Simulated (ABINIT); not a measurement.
## Ag3SI (R3): changed settings of a GW run in ABINIT

A base run on Ag3SI (R3), then changed inputs.

Method: LDA and many-body steps on it, plane waves, in ABINIT 10.8.3.

## (1) The structure

It takes space group R3 (No. 146, trigonal). The conventional cell has a = 6.883 Å, b = 6.883 Å, c = 8.430 Å, α = 90.00°, β = 90.00°, γ = 120.00°. Nearest to Ag lie 2 S at 2.52 to 2.54 Å and 4 Ag at 3.01 to 3.11 Å and 2 I at 3.02 to 3.16 Å. S has 6 Ag at 2.52 to 2.54 Å nearest. Nearest to I lie 6 Ag at 3.02 to 3.16 Å. Farther neighbours and most contacts between anions are not listed.

The cell and positions come from the Crystallography Open Database and are kept as given unless a step says otherwise. Spin-orbit coupling is left out unless a step names it.

## (2) Screening, 2×2×2 mesh, 175 bands, screening to 141.5 eV

This step: ABINIT 10.8.3; RPA screening on LDA, plane waves, norm-conserving pseudopotentials.

The RPA dielectric matrix is built and inverted for each q.

Contents of run.abi:

```
acell 3*1.0 Angstrom
rprim 
  3.441686693909 1.987058739195 2.810125418200
  -3.441686693909 1.987058739195 2.810125418200
  0.000000000000 -3.974117478390 2.810125418200
ntypat 3
znucl 47 16 53
natom 5
typat 1 1 1 2 3
xred 
  0.530000000000 0.889500000000 0.017500000000
  0.017500000000 0.530000000000 0.889500000000
  0.889500000000 0.017500000000 0.530000000000
  0.031900000000 0.031900000000 0.031900000000
  0.500000000000 0.500000000000 0.500000000000
pp_dirpath "pseudos"
pseudos "Ag.upf, S.upf, I.upf"
ecut 39
ngkpt 2 2 2
nshiftk 1
shiftk 0 0 0
kptopt 1
chksymbreak 0
istwfk *1
occopt 1
irdwfk 1
optdriver 3
nband 175
ecuteps 5.2
inclvkb 2
awtr 1
symchi 1
indata_prefix "in"
outdata_prefix "out"
tmpdata_prefix "tmp"
```

Launch:

```console
$ OMP_NUM_THREADS=1 mpirun -n 4 abinit run.abi > log
```

Output:

```text
.Version 10.8.3 of ABINIT. v10.8.2 released Aug 2026.

 Symmetries : space group R3 (#146); Bravais hR (rhombohedral)
[... echo of the input left out ...]
== DATASET  1 ==================================================================
-   mpi_nproc: 4, omp_nthreads: 1 (-1 if OMP is not activated)

--- !DatasetInfo
iteration_state: {dtset: 1, }
dimensions: {natom: 5, nkpt: 4, mband: 175, nsppol: 1, nspinor: 1, nspden: 1, mpw: 9104, }
cutoff_energies: {ecut:  39.0, pawecutdg:  -1.0, }
electrons: {nelect:   7.00000000E+01, charge:   0.00000000E+00, occopt:   1.00000000E+00, tsmear:   1.00000000E-02, }

 SCREENING: Calculation of the susceptibility and dielectric matrices

 Based on a program developped by R.W. Godby, V. Olevano, G. Onida, and L. Reining.
 Incorporated in ABINIT by V. Olevano, G.-M. Rignanese, and M. Torrent.
.Using double precision arithmetic ; gwpc =  8

[... cell and pseudopotentials left out ...]
--------------------------------------------------------------------------------

 ==== K-mesh for the wavefunctions ====
 Number of points in the irreducible wedge :     4
[... list of points left out ...]
 Together with  3 symmetry operations and time-reversal symmetry
 yields     8 points in the full Brillouin Zone.

 ==== Q-mesh for the screening function ====
 Number of points in the irreducible wedge :     4
[... list of points left out ...]
 Together with  3 symmetry operations and time-reversal symmetry
 yields     8 points in the full Brillouin Zone.

 setmesh: FFT mesh size selected  =    36x   36x   36
          total number of points  =        46656

 vcoul_init : cutoff-mode = AUXILIARY_FUNCTION
 q-points for optical limit:   1
     1)      0.000010    0.000020    0.000030

- screening: taking advantage of time-reversal symmetry
- Maximum band index for partially occupied states nbvw = 35
- Remaining bands to be divided among processors   nbcw = 140
- Number of bands treated by each node ~35

 Number of electrons calculated from density =   70.0000; Expected =   70.0000
 average of density, n =  0.089959
 r_s =    1.3845
 omega_plasma =   28.9319 [eV]

 calculating chi0 at frequencies [eV] :
  1    0.000000E+00    0.000000E+00
  2    0.000000E+00    2.893189E+01

--------------------------------------------------------------------------------
  q-point number  1        q = ( 0.000000, 0.000000, 0.000000) [r.l.u.]
--------------------------------------------------------------------------------
[... chi0 elements left out ...]
 For q-point:  0.000010 0.000020 0.000030
  dielectric constant =  27.3097
  dielectric constant without local fields =  29.5804

  Average fulfillment of the sum rule on Im[epsilon] for q-point    1 :     55.62  [%]
[... wings left out ...]
  q-point number  2        q = ( 0.500000, 0.000000, 0.000000) [r.l.u.]
--------------------------------------------------------------------------------
[... chi0 elements left out ...]
  Average fulfillment of the sum rule on Im[epsilon] for q-point    2 :     62.34  [%]

 [... 2 further q-points ...]
```

Elapsed: 63 s, on 4 MPI ranks of Arm Neoverse V2, shared host; peak memory 1.4 GiB.

This step gave:

```
ε∞ with local fields, on this mesh, along the program's q direction : 27.31
the same without local fields                                       : 29.58
plasma frequency                                                    : 28.93 eV
plane waves in the screening matrix                                 : 461
```

Local fields lower ε∞ by 8 %. On a Γ-centred mesh this coarse the value itself is usually too large, while a short band sum pulls it down.

## (3) Base

The self-energy is evaluated for the states that the input lists, and the levels follow from it, in one-shot runs by the linearised quasiparticle equation.

This step: G0W0 on LDA, plane waves, norm-conserving pseudopotentials.

Changes to run.abi since step 2:

```diff
@@ -26,8 +26,17 @@
 irdwfk 1
-optdriver 3
+optdriver 4
 nband 175
+gwcalctyp 0
+ecutsigx 39
+symsigma 1
+nkptgw 2
+kptgw 
+  0.5000000000 0.5000000000 0.0000000000
+  0.0000000000 0.0000000000 0.0000000000
+bdgw 
+  34 37
+  34 38
 ecuteps 5.2
-inclvkb 2
-awtr 1
-symchi 1
+irdscr 1
+ppmodel 1
 indata_prefix "in"
```

Output:

```text
.Version 10.8.3 of ABINIT. v10.8.2 released Aug 2026.

 Symmetries : space group R3 (#146); Bravais hR (rhombohedral)
[... echo of the input left out ...]
== DATASET  1 ==================================================================
-   mpi_nproc: 4, omp_nthreads: 1 (-1 if OMP is not activated)

--- !DatasetInfo
iteration_state: {dtset: 1, }
dimensions: {natom: 5, nkpt: 4, mband: 175, nsppol: 1, nspinor: 1, nspden: 1, mpw: 9104, }
cutoff_energies: {ecut:  39.0, pawecutdg:  -1.0, }
electrons: {nelect:   7.00000000E+01, charge:   0.00000000E+00, occopt:   1.00000000E+00, tsmear:   1.00000000E-02, }

 SIGMA: Calculation of the GW corrections

 Based on a program developped by R.W. Godby, V. Olevano, G. Onida, and L. Reining.
 Incorporated in ABINIT by V. Olevano, G.-M. Rignanese, and M. Torrent.
.Using double precision arithmetic ; gwpc =  8

[... cell and pseudopotentials left out ...]
--------------------------------------------------------------------------------

 ==== K-mesh for the wavefunctions ====
 Number of points in the irreducible wedge :     4
[... list of points left out ...]
 Together with  3 symmetry operations and time-reversal symmetry
 yields     8 points in the full Brillouin Zone.

 ==== Q-mesh for screening function ====
 Number of points in the irreducible wedge :     4
[... list of points left out ...]
 Together with  3 symmetry operations and time-reversal symmetry
 yields     8 points in the full Brillouin Zone.

 vcoul_init : cutoff-mode = AUXILIARY_FUNCTION
 q-points for optical limit:   1
     1)      0.000010    0.000020    0.000030
 setmesh: FFT mesh size selected  =    54x   54x   54
          total number of points  =       157464

 Number of electrons calculated from density =   70.0000; Expected =   70.0000
 average of density, n =  0.089959
 r_s =    1.3845
 omega_plasma =   28.9319 [eV]

 === KS Band Gaps ===
  >>>> For spin  1
   Minimum direct gap =   0.9086 [eV], located at k-point      :   0.0000  0.0000  0.0000
   Fundamental gap    =   0.5201 [eV], Top of valence bands at :   0.5000  0.5000  0.0000
                                       Bottom of conduction at :   0.0000  0.0000  0.0000
 SIGMA fundamental parameters:
 PLASMON POLE MODEL  1
 number of plane-waves for SigmaX                 9045
 number of plane-waves for SigmaC and W            461
 number of plane-waves for wavefunctions          9045
 number of bands                                   175
 number of independent spin polarizations            1
 number of spinorial components                      1
 number of k-points in IBZ                           4
 number of q-points in IBZ                           4
 number of symmetry operations                       3
 number of k-points in BZ                            8
 number of q-points in BZ                            8
 number of frequencies for dSigma/dE                 9
 frequency step for dSigma/dE [eV]                0.25
 number of omega for Sigma on real axis              0
 max omega for Sigma on real axis  [eV]           0.00
 zcut for avoiding poles [eV]                     0.10

 EPSILON^-1 parameters (SCR file):
 dimension of the eps^-1 matrix on file            461
 dimension of the eps^-1 matrix used               461
 number of plane-waves for wavefunctions          9045
 number of bands                                   175
 number of q-points in IBZ                           4
 number of frequencies                               2
 number of real frequencies                          1
 number of imag frequencies                          1

 matrix elements of self-energy operator (all in [eV])

 Perturbative Calculation

--- !SelfEnergy_ee
iteration_state: {dtset: 1, }
kpoint     : [   0.500,    0.500,    0.000, ]
spin       : 1
KS_gap     :    1.735
QP_gap     :    2.460
Delta_QP_KS:    0.725
data: !SigmaeeData |
     Band     E0 <VxcDFT>   SigX SigC(E0)      Z dSigC/dE  Sig(E)    E-E0       E
       34   5.124 -17.014 -20.202   3.054   0.787  -0.271 -17.120  -0.105   5.019
       35   5.429 -16.609 -19.545   2.820   0.789  -0.267 -16.701  -0.091   5.338
       36   7.164 -13.054  -8.591  -3.677   0.806  -0.241 -12.420   0.634   7.798
       37   7.589 -10.989  -6.745  -3.642   0.815  -0.227 -10.498   0.491   8.079

--- !SelfEnergy_ee
iteration_state: {dtset: 1, }
kpoint     : [   0.000,    0.000,    0.000, ]
spin       : 1
KS_gap     :    0.909
QP_gap     :    1.607
Delta_QP_KS:    0.698
data: !SigmaeeData |
     Band     E0 <VxcDFT>   SigX SigC(E0)      Z dSigC/dE  Sig(E)    E-E0       E
       34   5.041 -17.073 -20.501   3.244   0.785  -0.275 -17.217  -0.144   4.897
       35   5.041 -17.073 -20.501   3.244   0.785  -0.275 -17.217  -0.144   4.897
       36   5.950 -14.812 -11.280  -2.836   0.796  -0.256 -14.258   0.554   6.504
       37   7.617 -12.824  -8.326  -3.688   0.811  -0.233 -12.167   0.657   8.273
       38   7.617 -12.824  -8.326  -3.688   0.811  -0.233 -12.167   0.657   8.273

== END DATASET(S) ==============================================================
================================================================================

 -outvars: echo values of variables after computation  --------
           etotal      0.0000000000E+00
            nband         175
             nkpt           4
          spgroup         146
 [... the other variables as echoed above ...]

 Calculation completed.
```

The job ended after 24 s (4 MPI ranks; peak memory 1.2 GiB; 94 s of CPU time).

This step gave:

- G0W0 gap on the points computed: 1.166 eV
- starting gap on the mesh: 0.5200 eV
- k of the valence top: 0.5, 0.5, 0
- k of the conduction bottom: 0, 0, 0
- Z at the valence top: 0.789
- Z at the conduction bottom: 0.796
- least direct G0W0 gap on the computed points: 1.607 eV

The gap on the mesh goes from 0.52 eV to 1.17 eV, a correction of +0.65 eV.

## (4) Broadening of the poles

Changes to run.abi since step 3:

```diff
@@ -41,2 +41,3 @@
 ppmodel 1
+zcut 1.0 eV
 indata_prefix "in"
```

Output:

```text
.Version 10.8.3 of ABINIT. v10.8.2 released Aug 2026.

 Symmetries : space group R3 (#146); Bravais hR (rhombohedral)
[... echo of the input left out ...]
== DATASET  1 ==================================================================
-   mpi_nproc: 4, omp_nthreads: 1 (-1 if OMP is not activated)

--- !DatasetInfo
iteration_state: {dtset: 1, }
dimensions: {natom: 5, nkpt: 4, mband: 175, nsppol: 1, nspinor: 1, nspden: 1, mpw: 9104, }
cutoff_energies: {ecut:  39.0, pawecutdg:  -1.0, }
electrons: {nelect:   7.00000000E+01, charge:   0.00000000E+00, occopt:   1.00000000E+00, tsmear:   1.00000000E-02, }

 SIGMA: Calculation of the GW corrections

 Based on a program developped by R.W. Godby, V. Olevano, G. Onida, and L. Reining.
 Incorporated in ABINIT by V. Olevano, G.-M. Rignanese, and M. Torrent.
.Using double precision arithmetic ; gwpc =  8

[... cell and pseudopotentials left out ...]
--------------------------------------------------------------------------------

 ==== K-mesh for the wavefunctions ====
 Number of points in the irreducible wedge :     4
[... list of points left out ...]
 Together with  3 symmetry operations and time-reversal symmetry
 yields     8 points in the full Brillouin Zone.

 ==== Q-mesh for screening function ====
 Number of points in the irreducible wedge :     4
[... list of points left out ...]
 Together with  3 symmetry operations and time-reversal symmetry
 yields     8 points in the full Brillouin Zone.

 vcoul_init : cutoff-mode = AUXILIARY_FUNCTION
 q-points for optical limit:   1
     1)      0.000010    0.000020    0.000030
 setmesh: FFT mesh size selected  =    54x   54x   54
          total number of points  =       157464

 Number of electrons calculated from density =   70.0000; Expected =   70.0000
[...]
number of omega for Sigma on real axis              0
 max omega for Sigma on real axis  [eV]           0.00
 zcut for avoiding poles [eV]                     1.00

 EPSILON^-1 parameters (SCR file):
 dimension of the eps^-1 matrix on file            461
 dimension of the eps^-1 matrix used               461
 number of plane-waves for wavefunctions          9045
 number of bands                                   175
 number of q-points in IBZ                           4
 number of frequencies                               2
 number of real frequencies                          1
 number of imag frequencies                          1

 matrix elements of self-energy operator (all in [eV])

 Perturbative Calculation

--- !SelfEnergy_ee
iteration_state: {dtset: 1, }
kpoint     : [   0.500,    0.500,    0.000, ]
spin       : 1
KS_gap     :    1.735
QP_gap     :    2.460
Delta_QP_KS:    0.725
data: !SigmaeeData |
     Band     E0 <VxcDFT>   SigX SigC(E0)      Z dSigC/dE  Sig(E)    E-E0       E
       34   5.124 -17.014 -20.202   3.054   0.787  -0.271 -17.120  -0.105   5.019
       35   5.429 -16.609 -19.545   2.820   0.789  -0.267 -16.701  -0.091   5.338
       36   7.164 -13.054  -8.591  -3.677   0.806  -0.241 -12.420   0.634   7.798
[...]
--- !SelfEnergy_ee
iteration_state: {dtset: 1, }
kpoint     : [   0.000,    0.000,    0.000, ]
spin       : 1
KS_gap     :    0.909
QP_gap     :    1.607
Delta_QP_KS:    0.698
data: !SigmaeeData |
     Band     E0 <VxcDFT>   SigX SigC(E0)      Z dSigC/dE  Sig(E)    E-E0       E
[...]
37   7.617 -12.824  -8.326  -3.688   0.811  -0.234 -12.167   0.657   8.273
       38   7.617 -12.824  -8.326  -3.688   0.811  -0.234 -12.167   0.657   8.273

== END DATASET(S) ==============================================================
================================================================================

 -outvars: echo values of variables after computation  --------
           etotal      0.0000000000E+00
            nband         175
             nkpt           4
          spgroup         146
 [... the other variables as echoed above ...]

 Calculation completed.
```

Elapsed: 24 s, on 4 MPI ranks; peak memory 1.2 GiB.

This step gave:

```yaml
g0w0_gap_on_the_points_computed: 1.166 eV
starting_gap_on_the_mesh: 0.5200 eV
k_of_the_valence_top: 0.5, 0.5, 0
k_of_the_conduction_bottom: 0, 0, 0
z_at_the_valence_top: 0.789
z_at_the_conduction_bottom: 0.796
least_direct_g0w0_gap_on_the_computed_points: 1.607 eV
```

Against G0W0 in ABINIT (2×2×2 mesh, 175 bands, screening to 141.5 eV, Godby-Needs plasmon pole), the gap moves by +0.000 eV.

(Part 1 of 2 ends here.)

[Paths, hosts, dates, memory and timing lines, banners, echoed tables and standing remarks are left out of the program output.]

[Logs are printed without paths, hosts, clocks, repeated set-up lines and the standing remarks that a program may print on its own settings, such as how far it seeks lower states.]

[Runs of the session that timed out or met a known fault of the program may be left out.]

[Hosts, paths, dates, database ids (printed as entryN), source tags and the programs' standing remarks are cut or masked in the printed files.]

[G0W0 gaps are taken among the corrected bands and points alone; a level outside them can change the order at an edge.]

[Where the unnamed code stands beside ABINIT at settings called matched, ABINIT's density can come from a denser mesh and the files from another edition; pairs whose starting gaps differed by over 0.03 eV were left out, so agreement reads better than it is.]
